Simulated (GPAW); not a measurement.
# Bands by layer and vacuum level of bilayer T-SnO2, part 3 of 4

Aim: the bands that angle-resolved photoemission would see on bilayer T-SnO2, and the vacuum level. Spin–orbit coupling is left out of the bands unless a step names it.

GPAW 26.7.0; DFT, LDA, PAW datasets of GPAW, plane waves, scalar-relativistic.

So far, gap on the k-mesh (eV): step 2 (the crystal that the slab is cut from) 1.95.

## 4. Layer-resolved bands, DOS and potential

The main run: bands along the zone's path, each state's share in the top and middle regions, the DOS and the planar potential.

The input, run.py:

```python
import json
import numpy as np
from ase import Atoms
from ase.parallel import paropen
from gpaw import GPAW, PW, FermiDirac, Mixer, MixerDif, setup_paths

atoms = Atoms(['O', 'Sn', 'O', 'O', 'Sn', 'O'],
              cell=[[3.230576, 0.0, 0.0], [-1.615288, 2.797761, 0.0], [0.0, 0.0, 22.426885]],
              scaled_positions=[[0.666667, 0.333333, 0.662695], [0.0, -0.0, 0.620276], [0.333333, 0.666667, 0.577825], [0.333333, 0.666667, 0.422175], [0.0, -0.0, 0.379724], [0.666667, 0.333333, 0.337305]],
              pbc=(True, True, True))
params = dict(mode=PW(500),
              xc='LDA',
              kpts={'size': (12, 12, 1), 'gamma': True},
              occupations=FermiDirac(0.02),
              nbands=-8,
              maxiter=200,
              txt='gs.txt',
              mixer=Mixer(0.05, 8, 80))
atoms.calc = calc = GPAW(**params)
atoms.get_potential_energy()
ef = calc.get_fermi_level()
nk, ns = len(calc.get_ibz_k_points()), calc.get_number_of_spins()
out = dict(free=atoms.get_potential_energy(force_consistent=True), ef=ef, nel=calc.get_number_of_electrons(), cell=atoms.cell[:], frac=atoms.get_scaled_positions(wrap=False),
           eig=[[calc.get_eigenvalues(k, s) for k in range(nk)] for s in range(ns)], forces=atoms.get_forces(apply_constraint=False))
out['v'] = calc.get_electrostatic_potential().mean(axis=(0, 1))
out['site_potential'] = calc.get_atomic_electrostatic_potentials()
dos = calc.dos(shift_fermi_level=False)
e = ef + np.arange(-30, 12, 0.05)
out['e'], out['dos'] = e - ef, dos.raw_dos(e, width=0.12)
kpts = [[0.333333, 0.333333, 0.0], [0.316667, 0.316667, 0.0], [0.3, 0.3, 0.0], [0.283333, 0.283333, 0.0], ..., [0.35, 0.3, 0.0]]  # list cut here
bands = calc.fixed_density(kpts=kpts, symmetry='off', txt='bands.txt', convergence={'bands': -2})
out['band_e'] = [[bands.get_eigenvalues(k, s) for k in range(len(kpts))] for s in range(ns)]
bands.write('bands.gpw', mode='all')
with paropen('out.json', 'w') as f:
    json.dump(out, f, default=lambda a: a.tolist())
```

Run with:

```bash
OMP_NUM_THREADS=1 mpirun -n 4 gpaw python run.py > run.log
```

Numbers of over 12 decimals in the logs are rounded to 6 here.

Output:

```text
__  _  _
 | _ |_)|_||  |
 |__||  | ||/\| - 26.7.0

units:  Angstrom and eV
cores:  4
OpenMP: True

Versions:

Paths:

Git-hashes:

OMP_NUM_THREADS: 1

Environment variables:
  GPAW_CPUPY:          False
  GPAW_DEBUG:          False
  GPAW_MPI_BACKEND:    cgpaw
  GPAW_MPI_OPTIONS:    None
  GPAW_NO_C_EXTENSION: False
  GPAW_NO_GPU_MPI:     False
  GPAW_TRACE:          False
  GPAW_USE_GPUS:       False

Input parameters:
  mode=PW(ecut=500.0),
  kpts=MonkhorstPack(size=(12, 12, 1), gamma=True),
  maxiter=200,
  mixer=Pulay(name='pulay', nmaxold=8, beta=0.05, weight=80, sigma=0.015, g_ss=None),
  nbands=-8,
  occupations=Occupations(name='fermi-dirac', width=0.02, fixmagmom=False),
  xc=XC(name='LDA')

Diagonalizing LCAO Hamiltonian
Converting LCAO to pw mode

            O

       SnO

         O

       Sn
            O

Atoms  # Å, Bohr magnetons
|   | symbol |         x |        y |         z |    initial magnetic moments |
|---|--------|-----------|----------|-----------|-----------------------------|
| 0 |      O |  1.615290 | 0.932586 | 14.862185 | ( 0.0000,  0.0000,  0.0000) |
| 1 |     Sn |  0.000000 | 0.000000 | 13.910859 | ( 0.0000,  0.0000,  0.0000) |
| 2 |      O | -0.000002 | 1.865175 | 12.958815 | ( 0.0000,  0.0000,  0.0000) |
| 3 |      O | -0.000002 | 1.865175 |  9.468070 | ( 0.0000,  0.0000,  0.0000) |
| 4 |     Sn |  0.000000 | 0.000000 |  8.516026 | ( 0.0000,  0.0000,  0.0000) |
| 5 |      O |  1.615290 | 0.932586 |  7.564700 | ( 0.0000,  0.0000,  0.0000) |

Unit cell  # Å
| periodic |         x |        y |         z |   lengths |     angles |
|----------|-----------|----------|-----------|-----------|------------|
|      yes |  3.230576 | 0.000000 |  0.000000 |  3.230576 |  90.000000 |
|      yes | -1.615288 | 2.797761 |  0.000000 |  3.230576 |  90.000000 |
|      yes |  0.000000 | 0.000000 | 22.426885 | 22.426885 | 119.999999 |

Number of symmetries: 2
Symmetry operations  # r_c * U_cc + t_c -> r_c
|   | kind |            matrix            |
|---|------|------------------------------|
| 0 |  E   |  1, 0, 0,  0, 1, 0,  0, 0, 1 |
| 1 |  σ   |  1, 0, 0,  0, 1, 0,  0, 0,-1 |

BZ-sampling:
  Number of BZ points: 144
  Number of IBZ points: 74

  Monkhorst-Pack size: [12, 12, 1]
  Monkhorst-Pack shift: [0.041667, 0.041667, 0.0]

K-points  # in reciprocal-cell coordinates
|     |                                coordinates |     weight |
|-----|--------------------------------------------|------------|
|   0 | ( -0.00000000,  -0.00000000,   0.00000000) | 0.00694444 |
|   1 | ( -0.00000000,   0.08333333,   0.00000000) | 0.01388889 |
|   2 | ( -0.00000000,   0.16666667,   0.00000000) | 0.01388889 |
|   3 | ( -0.00000000,   0.25000000,   0.00000000) | 0.01388889 |
|   4 | ( -0.00000000,   0.33333333,   0.00000000) | 0.01388889 |
|   5 | ( -0.00000000,   0.41666667,   0.00000000) | 0.01388889 |
|   6 | ( -0.00000000,   0.50000000,   0.00000000) | 0.00694444 |
|   7 | (  0.08333333,  -0.41666667,   0.00000000) | 0.01388889 |
|   8 | (  0.08333333,  -0.33333333,   0.00000000) | 0.01388889 |
|   9 | (  0.08333333,  -0.25000000,   0.00000000) | 0.01388889 |
| ... |                                            |            |
|  73 | (  0.50000000,   0.50000000,   0.00000000) | 0.00694444 |

Plane wave coefficients: 5184
Cutoff: 500.0 eV

Spin-components: 1 (collinear spins)
Bands:           34
Projectors:      32
Spin-degeneracy: 2
Datatype:        complex128

  Storage: CPU
  Wave functions: 205_426_368 bytes (51_356_592 per core)
  Projectors: 157_090_752 bytes (39_272_688 per core)

Parallelization:
  kpt:    4
  domain: 1
  band:   1

Density:
  Valence electrons: 52.0
  Components: 1
  Grid points: [ 18  18 120]
  Charge: 0.0  # |e|

Potential:
  Grid points: [ 18  18 120]

species:
  O:
    name:    Oxygen
    Z:       8.0
    valence: 6
    core:    2
    charge:  0.0  # [|e|]
    file:    O.LDA.gz
    compensation charges:
      type: gauss
      rc: 0.21  # [Å]
      lmax: 2
    cutoffs:
      filter: 1.17  # [Å]
      core: 0.83  # [Å]
    projectors
    | kind |    occ | energy [eV] | rcut [Å] |
    |------|--------|-------------|----------|
    |   2s |  2.000 |     -23.752 |    0.688 |
    |   2p |  4.000 |      -9.195 |    0.598 |
    |    s |        |       3.459 |    0.688 |
    |    p |        |      18.016 |    0.598 |
    |    d |        |       0.000 |    0.619 |

    Using partial waves for O as LCAO basis

  Sn:
    name:    Tin
    Z:       50.0
    valence: 14
    core:    36
    charge:  0.0  # [|e|]
    file:    Sn.LDA.gz
    compensation charges:
      type: gauss
      rc: 0.38  # [Å]
      lmax: 2
    cutoffs:
      filter: 2.23  # [Å]
      core: 2.35  # [Å]
    projectors
    | kind |    occ | energy [eV] | rcut [Å] |
    |------|--------|-------------|----------|
    |   5s |  2.000 |     -10.799 |    1.201 |
    |   5p |  2.000 |      -3.869 |    1.270 |
    |   4d | 10.000 |     -25.910 |    1.185 |
    |    s |        |      16.413 |    1.201 |
    |    p |        |      23.342 |    1.270 |
    |    d |        |       1.302 |    1.185 |

    Using partial waves for Sn as LCAO basis

Reference energy: -343842.805895  # eV

eigensolver:
  PPCG
  Converge bands: occupied
  niter=2

density mixing:
  Pulay-Mixer
  Linear mixing parameters: 0.05
  Old densities: 8
  Fourier metric: weight=80, sigma=0.015

occupation numbers:
  Fermi-Dirac:
    width: 0.0200  # eV

poisson solver:
  ecut: 4000.0  # eV

xc functional:
  name: None

Initialization done in: 4.962 s

convergence criteria:
- Maximum [total energy] change in last 3 cyles: 0.0005 eV / valence electron
- Maximum integral of absolute [dens]ity change: 0.0001 electrons / valence electron
- Maximum integral of absolute [eigenst]ate change: 4e-08 eV^2 / valence electron
maximum number of iterations: 200

SCF iterations
|iter     |     time |      energy | eigst |  dens |
|---------|----------|-------------|-------|-------|
|iter:   1|       0s |  -46.064642 | +0.26 |       |
|iter:   2|       4s |  -44.625290 | -1.28 | -0.89 |
|iter:   3|       9s |  -40.857624 | -0.66 | -0.95 |
|iter:   4|      13s |  -40.824440 | -1.60 | -1.36 |
|iter:   5|      17s |  -40.656902 | -2.17 | -1.49 |
|iter:   6|      22s |  -40.657261 | -3.30 | -2.33 |
|iter:   7|      26s |  -40.655361c| -4.58 | -2.55 |
|iter:   8|      30s |  -40.655383c| -4.60 | -2.81 |
|iter:   9|      35s |  -40.655239c| -5.44 | -3.05 |
|iter:  10|      39s |  -40.655248c| -6.39 | -3.37 |
|iter:  11|      43s |  -40.655174c| -5.49 | -3.43 |
|iter:  12|      48s |  -40.655174c| -6.92 | -4.24c|
|iter:  13|      52s |  -40.655175c| -7.53c| -4.28c|

Converged in 13 steps
SCF loop duration: 56.431 s (4.341 s/step)
Energy contributions relative to reference atoms: (reference = -343842.805895)

Energy contributions:
  Kinetic:          47.163123
  Coulomb:         -40.308823
  Zero:             -0.585122
  External:          0.000000
  Xc:              -46.924353
  Entropy:          -0.000000
  Spinorbit:         0.000000
  ----------------------------
  Free energy:     -40.655175
  Extrapolated:    -40.655175

dipole moment: (-10.684014, -18.498434, 0.000038)  # |e|*Ang

Fermi level: -2.352
Eigenvalues  # (at kpt = [-0.000, -0.000, 0.000])
| band index |      eig [eV] | occ [0-2] |
|------------|---------------|-----------|
|          0 |       -23.458 |     2.000 |
|        ... |               |           |
|         18 |        -4.971 |     2.000 |
|         19 |        -4.971 |     2.000 |
|         20 |        -4.482 |     2.000 |
|         21 |        -4.482 |     2.000 |
|         22 |        -4.479 |     2.000 |
|         23 |        -4.476 |     2.000 |
|         24 |        -4.476 |     2.000 |
|         25 |        -4.216 |     2.000 |
|         26 |        -1.242 |     0.000 |
|         27 |        -0.889 |     0.000 |
|         28 |         1.995 |     0.000 |
|         29 |         2.179 |     0.000 |
|         30 |         4.488 |     0.000 |
|         31 |         5.445 |     0.000 |
|         32 |         7.485 |     0.000 |
|         33 |         7.485 |     0.000 |

Gap: 2.283 eV
Transition (v -> c):
  (s=0, k=42, n=25, [0.25, 0.50, 0.00]) -> (s=0, k=0, n=26, [-0.00, -0.00, 0.00])
Direct/indirect transitions are different
Direct gap: 2.974 eV
Transition at: (s=0, k=0, n=25, [-0.00, -0.00, 0.00])

Forces  # eV/Ang
|        x |        y |        z |
|----------|----------|----------|
| -0.00002 |  0.00001 | -0.00529 |  # O    0
|  0.00000 | -0.00000 | -0.00895 |  # Sn   1
|  0.00002 | -0.00001 | -0.00276 |  # O    2
|  0.00002 | -0.00001 |  0.00276 |  # O    3
|  0.00000 | -0.00000 |  0.00895 |  # Sn   4
| -0.00002 |  0.00001 |  0.00529 |  # O    5

Force computation time: 0.426  # s
```

Wall time 2.4 min (4 MPI ranks of AMD EPYC 7R32 (Zen 2), shared host).

This step gave:

```yaml
free_energy: -40.66 eV
fermi_energy: -2.352 eV
gap_on_the_k_mesh: 2.283 eV
ionisation_potential_upper_face: 8.362 eV
ionisation_potential_lower_face: 8.362 eV
```

A(k,E), total over k along the path and E. Zero: valence-band maximum.

Ten even steps from '_' (0.0 eV⁻¹) to '@' (8.6 eV⁻¹), each cell a mean:
```
__________::::______________________..----......____________
____________..::__________________..::______________________
________________::______________::..________________________
__________________::__________::..__________________________
____________________::......::..____________________________
______________________::::::________________________________
____________________________________________________________
____________________________________________________________
____________________________________________________________
..::::::::....____________________________________....::::..
++++++====------------::..::--==++++++**************++++++++
______....----==++****%%@@%%**==--::......::::::..__________
________..------::::--##%%%%++==----------::::::::--..______
____..--::______::==**..__..++++--__________________::::____
----::____..--------__________::==----..______________..----
..____::--::..::::____......______--::------::::..________..
**==--..__::--..__..--::::::--..____..--..__..::::----==++**
..::------::____::::__________::::______::----::::------::..
______________::..______________..::__________....__________
____________::..____________________--______________________
________..--__________________________--::__________________
____..--::______________________________..----::::....______
```
Columns: k along the path (Å⁻¹) from 0 to 3.07; rows upwards: E (eV) from -6.53 to 5.28.

A(k,E), top over k along the path and E. Zero: valence-band maximum.

Ten even steps from '_' (0.01 eV⁻¹) to '@' (2.75 eV⁻¹), each cell a mean:
```
__________::--______________________..----::....____________
____________..--__________________::::______________________
________________--______________::..________________________
__________________--__________::..__________________________
____________________--::..::--..____________________________
______________________::::::________________________________
____________________________________________________________
____________________________________________________________
____________________________________________________________
..::::::::....____________________________________....::::..
++++++====------====--::..::--==++++++**************++++++++
______....::--==++++**%%@@%%++==::::......::::::..__________
________..----::::::--%%##%%++==----------::::::----..______
____..--::______::++**..__..++++--..________________::::____
::--::____..--------__________::====--..______________..--::
..____::--::..::::____......______--::------::::..________..
**++--..__::--..__..----::----::____::--......::::--====****
..--------::____::::__________::::______::----::::------::..
______________::..______________..--__________....__________
____________--..____________________--______________________
________..--__________________________--::__________________
____..--::______________________________::------::::..______
```
Columns: k along the path (Å⁻¹) from 0 to 3.07; rows upwards: E (eV) from -6.53 to 5.28.

A(k,E), middle over k along the path and E. Zero: valence-band maximum.

Values in eV⁻¹, 12 rows by 16 columns, each cell a mean:
```
0.00 0.01 0.04 0.21 0.05 0.02 0.04 0.03 0.02 0.14 0.21 0.12 0.07 0.03 0.01 0.00
0.00 0.00 0.00 0.02 0.21 0.05 0.01 0.02 0.17 0.11 0.01 0.01 0.01 0.00 0.00 0.00
0.00 0.00 0.00 0.01 0.03 0.23 0.19 0.25 0.10 0.01 0.01 0.01 0.01 0.00 0.00 0.00
0.01 0.01 0.01 0.01 0.01 0.02 0.11 0.04 0.01 0.01 0.01 0.01 0.01 0.01 0.01 0.01
0.03 0.03 0.03 0.02 0.02 0.02 0.02 0.02 0.02 0.02 0.02 0.03 0.03 0.03 0.03 0.03
0.92 0.89 0.70 0.55 0.50 0.41 0.19 0.31 0.54 0.67 0.76 0.79 0.79 0.84 0.89 0.91
0.05 0.11 0.38 0.69 0.70 0.82 1.38 1.07 0.67 0.58 0.57 0.56 0.58 0.45 0.09 0.05
0.15 0.35 0.27 0.25 0.50 0.60 0.17 0.40 0.58 0.26 0.07 0.05 0.04 0.11 0.37 0.17
0.35 0.35 0.39 0.37 0.25 0.18 0.45 0.33 0.14 0.44 0.37 0.25 0.24 0.23 0.11 0.30
0.58 0.37 0.31 0.16 0.25 0.27 0.07 0.15 0.34 0.09 0.26 0.36 0.34 0.39 0.57 0.61
0.02 0.02 0.03 0.22 0.10 0.01 0.01 0.01 0.02 0.23 0.11 0.03 0.04 0.03 0.02 0.02
0.02 0.10 0.21 0.05 0.01 0.00 0.00 0.00 0.01 0.01 0.16 0.22 0.17 0.11 0.04 0.02
```
Columns: k along the path (Å⁻¹) from 0 to 3.07; rows upwards: E (eV) from -6.53 to 5.28.

Peaks of A(k,E) at the labelled points: for each region the eleven nearest the zero at most, each over 6 % of that point's highest, and the highest may be left out; weight and spread sum the levels within three half widths or 0.3 eV, so near peaks share levels. Peaks of the spectral function, the first 40 of 53 rows:

```tsv
point	weight on	E (eV)	A (1/eV)	weight near the peak	rms spread of levels (eV)
K	total	-3.77	14.89	4	0.022
K	total	-2.73	7.669	2	0.018
K	total	-0.19	10.57	4	0.077
K	top	-3.77	5.007	1.356	0.023
K	top	-2.73	2.322	0.605	0.018
K	top	-0.19	3.707	1.31	0.071
K	middle	-3.77	2.75	0.736	0.021
K	middle	-2.73	1.434	0.374	0.018
K	middle	-0.27	2.174	1.034	0.094
K	middle	-0.09	2.148	1.034	0.094
Γ	total	-3.41	5.468	2	0.057
Γ	total	-3.33	5.472	2	0.057
Γ	total	-1.45	16.32	4	0.007
Γ	total	-0.95	20.49	6	0.098
Γ	total	-0.71	5.914	6	0.098
Γ	total	2.29	4.153	1	0
Γ	total	2.63	4.195	1	0
Γ	top	-3.41	1.876	0.693	0.057
Γ	top	-3.33	1.91	0.693	0.057
Γ	top	-1.45	5.163	1.265	0.007
Γ	top	-0.95	6.45	1.928	0.102
Γ	top	-0.71	2.024	1.928	0.102
Γ	top	2.29	1.472	0.354	0
Γ	top	2.63	1.55	0.37	0
Γ	middle	-3.41	1.467	0.524	0.057
Γ	middle	-3.33	1.39	0.524	0.057
Γ	middle	-1.45	2.534	0.616	0.007
Γ	middle	-0.95	3.77	1.16	0.107
Γ	middle	-0.71	1.305	1.16	0.107
Γ	middle	2.29	0.703	0.171	0
Γ	middle	2.63	0.548	0.128	0
M	total	-4.37	7.253	2	0.025
M	total	-3.33	7.935	2	0.006
M	total	-1.23	5.392	2	0.062
M	total	-1.13	5.405	2	0.062
M	total	-0.47	9.013	3	0.076
M	total	-0.33	6.541	4	0.13
M	total	-0.17	5.427	3	0.124
M	top	-4.37	2.394	0.66	0.025
M	top	-3.33	2.723	0.687	0.006
```

(Continued in part 4 of 4.)

[Logs are printed without paths, hosts, clocks, repeated set-up lines and the standing remarks that a program may print on its own settings, such as how far it seeks lower states.]

[Hosts, paths, dates, database ids (printed as entryN), source tags and the programs' standing remarks are cut or masked in the printed files.]

[Maps of the electrostatic potential energy from the unnamed code leave out the sawtooth potential of an applied field or a dipole correction, so their vacuum need not be flat; work functions include it.]
